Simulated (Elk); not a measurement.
## Which kernel shows the exciton? All-electron spectra of RbCaH3 (Pm-3m)

Wanted: ε₂ and ε(0) of RbCaH3 (Pm-3m) at five levels, with cost.

Calculated with Elk 11.2.3 (patched build); LDA with a scissors shift, linear response and BSE, all-electron APW+lo.

## (1) The structure

The structure is cubic, space group Pm-3m (No. 221). The conventional cell has a = 4.547 Å, b = 4.547 Å, c = 4.547 Å, α = 90.00°, β = 90.00°, γ = 90.00°. Nearest to Rb lie 12 H at 3.22 Å. Nearest to Ca lie 6 H at 2.27 Å. Nearest to H lie 2 Ca at 2.27 Å and 8 H at 3.22 Å and 4 Rb at 3.22 Å. Farther neighbours are not listed.

The cell and positions come from the Crystallography Open Database and are kept as given unless a step says otherwise.

## (2) Ground state

elk.in

```
tasks
  0

xctype
  3

rgkmax
  8.5

gmaxvr
  18.0

lmaxapw
  10

lmaxo
  8

nxlo
  2

lorbcnd
  .true.

autolinengy
  .true.

tshift
  .false.

ngridk
  4 4 4

swidth
  0.0005

maxscl
  80

sppath
  './'

avec
  8.5925846887 0.0000000000 0.0000000000
  0.0000000000 8.5925846887 0.0000000000
  0.0000000000 0.0000000000 8.5925846887

atoms
  3
  'Rb.in'
  1
  0.0000000000 0.0000000000 0.0000000000
  'Ca.in'
  1
  0.5000000000 0.5000000000 0.5000000000
  'H.in'
  3
  0.0000000000 0.5000000000 0.5000000000
  0.5000000000 0.0000000000 0.5000000000
  0.5000000000 0.5000000000 0.0000000000
```

Started as:

```
> OMP_NUM_THREADS=4 elk > log
```

Numbers of over 12 decimals in the logs are rounded to 6 here.

What it wrote:

```text
┌─────────────────────────┐
│ Elk code version 11.2.3 │
└─────────────────────────┘

All units are atomic (Hartree, Bohr, etc.)

┌─────────────────────────────────────────────────┐
│ Ground-state run starting from atomic densities │
└─────────────────────────────────────────────────┘

Lattice vectors :
   8.592584689       0.000000000       0.000000000
   0.000000000       8.592584689       0.000000000
   0.000000000       0.000000000       8.592584689

Reciprocal lattice vectors :
  0.7312334454       0.000000000       0.000000000
   0.000000000      0.7312334454       0.000000000
   0.000000000       0.000000000      0.7312334454

Unit cell volume      :    634.4121090
Brillouin zone volume :   0.3909922429

Muffin-tin inner radius fraction :   0.1000000000E-01

Nuclei treated as point charges

Species : 1 (Rb)
 parameters loaded from : Rb.in
 name : rubidium
 nuclear charge    :   -37.00000000
 electronic charge :    37.00000000
 atomic mass :    155798.2686
 muffin-tin radius :    2.600000000
 number of radial points in muffin-tin :    597
 inner part over the whole radius :   0.9947532429E-02
 number on inner part of muffin-tin    :    424
 approximate nuclear radius :   0.7999050501E-04
 number of mesh points to nuclear radius :    207
 atomic positions (lattice), magnetic fields (Cartesian) :
  1 :   0.00000000  0.00000000  0.00000000    0.00000000  0.00000000  0.00000000

Species : 2 (Ca)
 parameters loaded from : Ca.in
 name : calcium
 nuclear charge    :   -20.00000000
 electronic charge :    20.00000000
 atomic mass :    73057.72475
 muffin-tin radius :    2.400000000
 number of radial points in muffin-tin :    497
 inner part over the whole radius :   0.9816249601E-02
 number on inner part of muffin-tin    :    349
 approximate nuclear radius :   0.6614485811E-04
 number of mesh points to nuclear radius :    161
 atomic positions (lattice), magnetic fields (Cartesian) :
  1 :   0.50000000  0.50000000  0.50000000    0.00000000  0.00000000  0.00000000

Species : 3 (H)
 parameters loaded from : H.in
 name : hydrogen
 nuclear charge    :   -1.000000000
 electronic charge :    1.000000000
 atomic mass :    1837.362221
 muffin-tin radius :    1.400000000
 number of radial points in muffin-tin :    197
 inner part over the whole radius :   0.9377970090E-02
 number on inner part of muffin-tin    :    129
 approximate nuclear radius :   0.2766748019E-04
 number of mesh points to nuclear radius :     39
 atomic positions (lattice), magnetic fields (Cartesian) :
  1 :   0.00000000  0.50000000  0.50000000    0.00000000  0.00000000  0.00000000
  2 :   0.50000000  0.00000000  0.50000000    0.00000000  0.00000000  0.00000000
  3 :   0.50000000  0.50000000  0.00000000    0.00000000  0.00000000  0.00000000

Total number of atoms per unit cell :    5
Total muffin-tin volume :    166.0101334
[...]
Hartree                     :      1188.1551051657
 Madelung                    :     -4412.7951328533
 xc potential                :     -176.16693783318
 exchange                    :     -127.68332076442
 correlation                 :     -5.121637
 electron entropic           :    -0.11180086527023E-11
 total energy                :     -3658.8769378025

Difference between fixed linearisation and Fermi energies (dlefe) :  -0.1419645981

Density of states at Fermi energy :   0.2000020741E-06
 (states/Hartree/unit cell)

Estimated indirect band gap :   0.1520484309
 from k-point 6 to k-point 6
Estimated direct band gap   :   0.1520484309
 at k-point 6

Charges :
 core                        :    38.00000000
 valence                     :    22.00000000
 interstitial                :    4.038811054
 muffin-tins (core leakage)
  species : 1 (Rb)
   atom 1                    :    35.28068346     (  0.9042605075E-04)
  species : 2 (Ca)
   atom 1                    :    18.12080078     ( -0.3473878609E-05)
  species : 3 (H)
   atom 1                    :   0.8532349011     (   0.000000000    )
   atom 2                    :   0.8532349011     (   0.000000000    )
   atom 3                    :   0.8532349011     (   0.000000000    )
 total in muffin-tins        :    55.96118895
 total calculated charge     :    59.99986560
 total charge                :    60.00000000
 error                       :   0.1343951066E-03

[... loops left out ...]

┌──────────────────┐
│ Loop number : 14 │
└──────────────────┘

Energies :
 Fermi                       :     0.32789731726692E-01
 sum of occupied eigenvalues :     -2145.2298922586
 electron kinetic            :      3746.6324584070
 core electron kinetic       :      3661.5899795959
 Coulomb                     :     -7272.3495258483
 Coulomb potential           :     -5715.9967333150
 nuclear-nuclear             :     -370.02155841966
 electron-nuclear            :     -8092.8997181949
 Hartree                     :      1190.5717507663
 Madelung                    :     -4414.3511591908
 xc potential                :     -175.86561735055
 exchange                    :     -127.67605536316
 correlation                 :     -5.118447
 electron entropic           :    -0.11183945973775E-11
 total energy                :     -3658.5115697750

Difference between fixed linearisation and Fermi energies (dlefe) :  -0.1944546155

Density of states at Fermi energy :   0.2000006765E-06
 (states/Hartree/unit cell)

Estimated indirect band gap :   0.1077315899
 from k-point 6 to k-point 6
Estimated direct band gap   :   0.1077315899
 at k-point 6

Charges :
 core                        :    38.00000000
 valence                     :    22.00000000
 interstitial                :    4.257525120
 muffin-tins (core leakage)
  species : 1 (Rb)
   atom 1                    :    35.38247743     (  0.8744615464E-04)
  species : 2 (Ca)
   atom 1                    :    18.16226239     ( -0.3473969816E-05)
  species : 3 (H)
   atom 1                    :   0.7325783519     (   0.000000000    )
   atom 2                    :   0.7325783519     (   0.000000000    )
   atom 3                    :   0.7325783519     (   0.000000000    )
 total in muffin-tins        :    55.74247488
 total calculated charge     :    59.99987914
 total charge                :    60.00000000
 error                       :   0.1208641709E-03

┌──────────────────────────────┐
│ Self-consistent loop stopped │
└──────────────────────────────┘

Wrote STATE.OUT
```

Wall time 62 s (4 threads of Arm Neoverse V1, shared host); peak memory 0.62 GiB; 3.4 min of CPU time.

Gap 2.93 eV, least direct gap 2.93 eV on this mesh.

## (3) TB09 potential

The TB09 potential is fitted to give wider gaps than a GGA at the cost of a density functional; the difference of the two least direct gaps sets the scissors shift.

elk.in: that of step 2 with these lines changed.

```diff
@@ -4,3 +4,3 @@
 xctype
-  3
+  100 208 12
 
@@ -18,9 +18,3 @@
 
-nxlo
-  2
-
 lorbcnd
-  .true.
-
-autolinengy
   .true.
@@ -37,3 +31,12 @@
 maxscl
-  80
+  35
+
+mixtype
+  3
+
+epspot
+  1.e-5
+
+epsengy
+  1.0
```

Started as:

```
> OMP_NUM_THREADS=4 elk > log
```

What it wrote:

```text
┌─────────────────────────┐
│ Elk code version 11.2.3 │
└─────────────────────────┘

All units are atomic (Hartree, Bohr, etc.)

┌─────────────────────────────────────────────────┐
│ Ground-state run starting from atomic densities │
└─────────────────────────────────────────────────┘

Lattice vectors :
   8.592584689       0.000000000       0.000000000
   0.000000000       8.592584689       0.000000000
   0.000000000       0.000000000       8.592584689

Reciprocal lattice vectors :
  0.7312334454       0.000000000       0.000000000
[...]
atom 1                    :    18.13353524     ( -0.2008201054E-06)
  species : 3 (H)
   atom 1                    :   0.8988186955     (   0.000000000    )
   atom 2                    :   0.8988186955     (   0.000000000    )
   atom 3                    :   0.8988186955     (   0.000000000    )
 total in muffin-tins        :    56.28823682
 total calculated charge     :    59.99985990
 total charge                :    60.00000000
 error                       :   0.1401033748E-03

Tran-Blaha '09 constant c :    1.304216030

┌──────────────────────────────┐
│ Self-consistent loop stopped │
└──────────────────────────────┘

Wrote STATE.OUT
[key lines of the parts left out:]
total energy                :     -3525.1428055135
```

Elapsed: 3.1 min, on 4 threads; peak memory 0.65 GiB.

Gap 5.13 eV, least direct gap 5.13 eV on this mesh. The potential's own target was not met, but the gap had settled. The shift taken is 2.194 eV.

## (4) Shifted mesh for spectra

Spectra converge faster on a mesh shifted off the symmetry points, so the states are solved again there.

elk.in: that of step 3 with these lines changed.

```diff
@@ -4,3 +4,3 @@
 xctype
-  100 208 12
+  3
 
@@ -18,3 +18,9 @@
 
+nxlo
+  2
+
 lorbcnd
+  .true.
+
+autolinengy
   .true.
@@ -31,12 +37,9 @@
 maxscl
-  35
+  80
 
-mixtype
-  3
+vkloff
+  0.05 0.15 0.25
 
-epspot
-  1.e-5
-
-epsengy
-  1.0
+nempty
+  10
```

Started as:

```
> OMP_NUM_THREADS=4 elk > log
```

What it wrote:

```text
┌─────────────────────────┐
│ Elk code version 11.2.3 │
└─────────────────────────┘

All units are atomic (Hartree, Bohr, etc.)

┌─────────────────────────────────────────────────┐
│ Ground-state run starting from atomic densities │
└─────────────────────────────────────────────────┘

Lattice vectors :
   8.592584689       0.000000000       0.000000000
   0.000000000       8.592584689       0.000000000
   0.000000000       0.000000000       8.592584689

Reciprocal lattice vectors :
  0.7312334454       0.000000000       0.000000000
[...]
species : 2 (Ca)
   atom 1                    :    18.16227932     ( -0.3473970157E-05)
  species : 3 (H)
   atom 1                    :   0.7325620391     (   0.000000000    )
   atom 2                    :   0.7325620391     (   0.000000000    )
   atom 3                    :   0.7325620391     (   0.000000000    )
 total in muffin-tins        :    55.74244329
 total calculated charge     :    59.99987590
 total charge                :    60.00000000
 error                       :   0.1241026600E-03

┌──────────────────────────────┐
│ Self-consistent loop stopped │
└──────────────────────────────┘

Wrote STATE.OUT
[key lines of the parts left out:]
total energy                :     -3658.5115755175
```

Elapsed: 5.6 min, on 4 threads; peak memory 0.72 GiB; 22 min of CPU time.

Gap 3.01 eV, least direct gap 3.01 eV on this mesh.

## (5) Independent particles

The simplest spectrum: a sum over transitions, no local fields.

elk.in: that of step 4 with these lines changed.

```diff
@@ -1,3 +1,4 @@
 tasks
-  0
+  120
+  121
 
@@ -33,8 +34,2 @@
 
-swidth
-  0.0005
-
-maxscl
-  80
-
 vkloff
@@ -44,2 +39,20 @@
   10
+
+swidth
+  0.00551
+
+scissor
+  0.08061
+
+gmaxrf
+  2.5
+
+wplot
+  282 100 0
+  0.0 0.5191
+
+optcomp
+  1 1
+  2 2
+  3 3
```

Started as:

```
> OMP_NUM_THREADS=4 elk > log
```

What it wrote:

```text
┌─────────────────────────────────┐
│ Elk code version 11.2.3 started │
└─────────────────────────────────┘

┌────────────────────┐
│ Current task : 120 │
└────────────────────┘

Info(genpmat): 1 of 64 k-points
Info(genpmat): 2 of 64 k-points
[... further progress lines ...]

Info(writepmat):
 momentum matrix elements written to file PMAT.OUT

┌────────────────────┐
│ Current task : 121 │
└────────────────────┘
Info(dielectric): 1 of 64 k-points
Info(dielectric): 2 of 64 k-points
[... further progress lines ...]

Info(dielectric):
 dielectric tensor written to EPSILON_ij.OUT
 optical conductivity written to SIGMA_ij.OUT
 for components
  i = 1, j = 1
  i = 2, j = 2
  i = 3, j = 3

┌──────────────────┐
│ Elk code stopped │
└──────────────────┘
```

It took 5.4 s on 4 threads; peak memory 0.32 GiB.

ε(0) = 2.88, tallest peak 5.72 at 8.52 eV.

## (6) RPA with local fields

Local fields come in through the Hartree kernel.

elk.in: that of step 5 with these lines changed.

```diff
@@ -1,4 +1,3 @@
 tasks
-  120
-  121
+  320
 
@@ -47,3 +46,3 @@
 gmaxrf
-  2.5
+  1.5
 
@@ -57,2 +56,5 @@
   3 3
+
+fxctype
+  1
```

Started as:

```
> OMP_NUM_THREADS=4 elk > log
```

What it wrote:

```text
┌─────────────────────────────────┐
│ Elk code version 11.2.3 started │
└─────────────────────────────────┘

┌────────────────────┐
│ Current task : 320 │
└────────────────────┘
Info(tddftlr): 1 of 64 k-points
Info(tddftlr): 2 of 64 k-points
[... further progress lines ...]

Info(tddftlr):
 Dielectric tensor written to EPSILON_TDDFT_ij.OUT
 Inverse written to EPSINV_TDDFT_ij.OUT
 Macroscopic part written to EPSM_TDDFT_ij.OUT
 for components
  i = 1, j = 1
  i = 2, j = 2
  i = 3, j = 3

 Faraday angle parameters Δδ and Δβ written to FARADAY.OUT
 MOKE Kerr angle written to KERR_TDDFT.OUT
 Magnetic linear dichroism (MLD) spectrum written to MLD.OUT

 Note that the q-vector is zero and therefore the head of the
 tensor is a 3 × 3 matrix and the wings are 3 × ngrf matrices

┌──────────────────┐
│ Elk code stopped │
└──────────────────┘
```

Elapsed: 28 s, on 4 threads; peak memory 0.39 GiB.

ε(0) = 2.64, tallest peak 5.53 at 8.97 eV.

## (7) Bootstrap kernel

The bootstrap kernel is long-ranged and tied to the screening, and can bind an exciton.

elk.in: that of step 6 with these lines changed.

```diff
@@ -58,3 +58,3 @@
 fxctype
-  1
+  210
```

Started as:

```
> OMP_NUM_THREADS=4 elk > log
```

What it wrote:

```text
┌─────────────────────────────────┐
│ Elk code version 11.2.3 started │
└─────────────────────────────────┘

┌────────────────────┐
│ Current task : 320 │
└────────────────────┘
Info(tddftlr): 1 of 64 k-points
Info(tddftlr): 2 of 64 k-points
[... further progress lines ...]
Info(tddftlr): done 10 bootstrap iterations
 head of matrix v⁻¹⸍² f_xc v⁻¹⸍² :   0.2635911840
  multiplied by -4π gives α :   -3.312384509

Info(tddftlr):
 Dielectric tensor written to EPSILON_TDDFT_ij.OUT
 Inverse written to EPSINV_TDDFT_ij.OUT
 Macroscopic part written to EPSM_TDDFT_ij.OUT
 for components
  i = 1, j = 1
  i = 2, j = 2
  i = 3, j = 3

 Faraday angle parameters Δδ and Δβ written to FARADAY.OUT
 MOKE Kerr angle written to KERR_TDDFT.OUT
 Magnetic linear dichroism (MLD) spectrum written to MLD.OUT

 Note that the q-vector is zero and therefore the head of the
 tensor is a 3 × 3 matrix and the wings are 3 × ngrf matrices

┌──────────────────┐
│ Elk code stopped │
└──────────────────┘
```

Run time: 29 s. Hardware: 4 threads; peak memory 0.39 GiB; 1.8 min of CPU time.

ε(0) = 3.17, tallest peak 5.35 at 8.06 eV.

## (8) Adiabatic LDA kernel

A local kernel lacks the 1/q² term that binds excitons in a solid.

elk.in: that of step 7 with these lines changed.

```diff
@@ -58,3 +58,3 @@
 fxctype
-  210
+  3
```

Started as:

```
> OMP_NUM_THREADS=4 elk > log
```

What it wrote:

```text
┌─────────────────────────────────┐
│ Elk code version 11.2.3 started │
└─────────────────────────────────┘

┌────────────────────┐
│ Current task : 320 │
└────────────────────┘
Info(tddftlr): 1 of 64 k-points
Info(tddftlr): 2 of 64 k-points
[... further progress lines ...]

Info(tddftlr):
 Dielectric tensor written to EPSILON_TDDFT_ij.OUT
 Inverse written to EPSINV_TDDFT_ij.OUT
 Macroscopic part written to EPSM_TDDFT_ij.OUT
 for components
  i = 1, j = 1
  i = 2, j = 2
  i = 3, j = 3

 Faraday angle parameters Δδ and Δβ written to FARADAY.OUT
 MOKE Kerr angle written to KERR_TDDFT.OUT
 Magnetic linear dichroism (MLD) spectrum written to MLD.OUT

 Note that the q-vector is zero and therefore the head of the
 tensor is a 3 × 3 matrix and the wings are 3 × ngrf matrices

┌──────────────────┐
│ Elk code stopped │
└──────────────────┘
```

It took 34 s on 4 threads; peak memory 0.4 GiB.

ε(0) = 2.81, tallest peak 5.68 at 8.62 eV.

## (9) Inverse dielectric matrix

The static inverse dielectric matrix screens the electron-hole attraction in the next steps.

elk.in: that of step 8 with these lines changed.

```diff
@@ -1,3 +1,3 @@
 tasks
-  320
+  180
 
@@ -46,3 +46,3 @@
 gmaxrf
-  1.5
+  2.5
 
@@ -56,5 +56,2 @@
   3 3
-
-fxctype
-  3
```

Started as:

```
> OMP_NUM_THREADS=4 elk > log
```

What it wrote:

```text
┌─────────────────────────────────┐
│ Elk code version 11.2.3 started │
└─────────────────────────────────┘

┌────────────────────┐
│ Current task : 180 │
└────────────────────┘

Info(epsinv): 1 of 10 q-points
Info(epsinv): 2 of 10 q-points
[... further progress lines ...]

Info(writeepsinv):
 inverse RPA dielectric function, ϵ⁻¹(G,G',q,w), written to EPSINV.OUT

┌──────────────────┐
│ Elk code stopped │
└──────────────────┘
```

Wall time 11 min (4 threads); peak memory 0.4 GiB.

## (10) BSE

Light makes an electron and a hole together. The Bethe-Salpeter equation adds their screened attraction and their exchange, in a window of bands around the gap.

elk.in: that of step 9 with these lines changed.

```diff
@@ -1,3 +1,5 @@
 tasks
-  180
+  185
+  186
+  187
 
@@ -57,2 +59,8 @@
 
+nvbse
+  4
+
+ncbse
+  4
+
 sppath
```

Started as:

```
> OMP_NUM_THREADS=4 elk > log
```

What it wrote:

```text
┌─────────────────────────────────┐
│ Elk code version 11.2.3 started │
└─────────────────────────────────┘

┌────────────────────┐
│ Current task : 185 │
└────────────────────┘

Info(writehmlbse): setting up BSE Hamiltonian matrix
Info(hmlxbse): 1 of 64 k-points
Info(hmlxbse): 2 of 64 k-points
[... further progress lines ...]

Info(writehmlbse): BSE Hamiltonian matrix written to HMLBSE.OUT

┌────────────────────┐
│ Current task : 186 │
└────────────────────┘
Info(writeevbse): diagonalising the BSE Hamiltonian matrix

Info(writeevbse):
 BSE eigenvectors and eigenvalues written to EVBSE.OUT
 BSE eigenvalues written to EIGVAL_BSE.OUT

┌────────────────────┐
│ Current task : 187 │
└────────────────────┘

Info(dielectric_bse):
 dielectric tensor written to EPSILON_BSE_ij.OUT
 for components
  i = 1, j = 1
  i = 2, j = 2
  i = 3, j = 3

┌──────────────────┐
│ Elk code stopped │
└──────────────────┘
```

Run time: 4 min. Hardware: 4 threads; peak memory 0.43 GiB; 19 min of CPU time.

ε(0) = 2.28, tallest peak 7.03 at 4.36 eV; lowest state 4.263 eV.

The ε₂, BSE has structure finer than the step of the table below, so its rows give means over 0.5 eV, whole bins alone (the curve runs from 0 to 14.1 eV). Peaks (eV: height): 4.36: 7.03, 4.86: 4.05, 6.81: 3.43.

Broadening 0.15 eV; scissors 2.19 eV from TB09; shifted mesh; transition window only; mean of xx, yy and zz. Limits: finite bands, cutoff and mesh; exciton not shown settled in the k mesh. The ε₂, BSE by photon energy; means over each step:

photon energy (eV), ε₂, BSE and a bar:
```
      0.5       0.01 
      1.0       0.02 
      1.5       0.03 
      2.0       0.04 
      2.5       0.07 
      3.0       0.13 #
      3.5       0.30 ##
      4.0       1.65 ###########
      4.5       4.61 ##############################
      5.0       3.48 #######################
      5.5       2.22 ##############
      6.0       1.34 #########
      6.5       1.87 ############
      7.0       2.34 ###############
      7.5       1.29 ########
      8.0       0.52 ###
      8.5       0.26 ##
      9.0       0.16 #
      9.5       0.09 #
     10.0       0.05 
     10.5       0.03 
     11.0       0.02 
     11.5       0.02 
     12.0       0.02 
     12.5       0.02 
     13.0       0.04 
     13.5       0.25 ##
```

## (11) BSE, triplet (no exchange term)

elk.in: that of step 10 with these lines changed.

```diff
@@ -65,2 +65,5 @@
 
+hxbse
+  .false.
+
 sppath
```

Started as:

```
> OMP_NUM_THREADS=4 elk > log
```

What it wrote:

```text
┌─────────────────────────────────┐
│ Elk code version 11.2.3 started │
└─────────────────────────────────┘

┌────────────────────┐
│ Current task : 185 │
└────────────────────┘

Info(writehmlbse): setting up BSE Hamiltonian matrix
Info(hmldbse): 1 of 64 k-points
Info(hmldbse): 2 of 64 k-points
[... further progress lines ...]

Info(writehmlbse): BSE Hamiltonian matrix written to HMLBSE.OUT

┌────────────────────┐
│ Current task : 186 │
└────────────────────┘
Info(writeevbse): diagonalising the BSE Hamiltonian matrix

Info(writeevbse):
 BSE eigenvectors and eigenvalues written to EVBSE.OUT
 BSE eigenvalues written to EIGVAL_BSE.OUT

┌────────────────────┐
│ Current task : 187 │
└────────────────────┘

Info(dielectric_bse):
 dielectric tensor written to EPSILON_BSE_ij.OUT
 for components
  i = 1, j = 1
  i = 2, j = 2
  i = 3, j = 3

┌──────────────────┐
│ Elk code stopped │
└──────────────────┘
```

It took 3.1 min on 4 threads; peak memory 0.41 GiB; 13 min of CPU time.

The lowest triplet lies at 4.044 eV; without spin-orbit coupling triplets are dark, so no spectrum is read.

(Part 1 of 2 ends here.)

[Paths, hosts, dates, memory and timing lines, banners, echoed tables and standing remarks are left out of the program output.]

[Logs are printed without paths, hosts, clocks, repeated set-up lines and the standing remarks that a program may print on its own settings, such as how far it seeks lower states.]

[Runs of the session that timed out or met a known fault of the program may be left out.]

[Hosts, paths, dates, database ids (printed as entryN), source tags and the programs' standing remarks are cut or masked in the printed files.]
